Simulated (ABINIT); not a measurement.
Two runs on CaAlSiH (P3m1).

```xyz
4
Lattice="4.1433 0.0000 0.0000 -2.0716 3.5882 0.0000 0.0000 0.0000 4.6982" Properties=species:S:1:pos:R:3 pbc="T T T"
Ca    0.0000    0.0000    4.6979
Al    2.0716    1.1961    2.1476
Si    0.0000    2.3921    2.6587
H     2.0716    1.1961    0.3936
```

The cell and positions are those that the Materials Project relaxed with its own functionals (PBE, PBE+U or r2SCAN), kept fixed.

The first (ABINIT, G0W0 on PBEsol, norm-conserving files, 3×3×4 mesh, 55 bands, screening to 106.1 eV, Godby-Needs plasmon pole) moved the gap on the mesh from 0.57 eV to 1.19 eV.

**Question.** What gap does the second give (ABINIT, evGW on PBEsol, norm-conserving files, 3×3×4 mesh, 55 bands, screening to 106.1 eV, Godby-Needs plasmon pole, carried to self-consistency)?

1.37 eV, that is +0.17 eV from the first. Updating W too weakens the screening and widens the gap further.

A denser mesh or path gives a starting gap of 0.29 eV: the GW mesh misses a band edge, so its gaps are not the fundamental one.

The 3×3×4 mesh is coarse for this cell, which bears on the long-range parts of exchange and screening.

Measured cost of this study's runs, whether or not they are used above (ABINIT, PBEsol, CaAlSiH, 4 atoms, cutoff 32 Ha), all on 4 MPI ranks of Arm Neoverse V2, shared host:

| run | k-mesh | bands | screening cutoff | frequencies | runs | wall time |
| --- | --- | --- | --- | --- | --- | --- |
| SCF | 6×6×4 | – | – | – | 1 | 14 s |
| states at fixed density | 3×3×4 | 59 | – | – | 1 | 18 s |
| screening | 3×3×4 | 55 | 3.9 Ha | plasmon pole | 1 | 9.5 s |
| G0W0 self-energy | 3×3×4 | 55 | 3.9 Ha | plasmon pole | 1 | 6.2 s |
| screening, one cycle | 3×3×4 | 55 | 3.9 Ha | plasmon pole | 4 | 5 to 7.3 s each |
| evGW self-energy, one cycle | 3×3×4 | 55 | 3.9 Ha | plasmon pole | 2 | 46 s each |

Each time is that of one step. Some steps read the files of earlier runs, which need not all be listed here.

[Paths, hosts, dates, memory and timing lines, banners, echoed tables and standing remarks are left out of the program output.]

[Logs are printed without paths, hosts, clocks, repeated set-up lines and the standing remarks that a program may print on its own settings, such as how far it seeks lower states.]

[Runs of the session that timed out or met a known fault of the program may be left out.]

[Hosts, paths, dates, database ids (printed as entryN), source tags and the programs' standing remarks are cut or masked in the printed files.]

[G0W0 gaps are taken among the corrected bands and points alone; a level outside them can change the order at an edge.]

[Where the unnamed code stands beside ABINIT at settings called matched, ABINIT's density can come from a denser mesh and the files from another edition; pairs whose starting gaps differed by over 0.03 eV were left out, so agreement reads better than it is.]
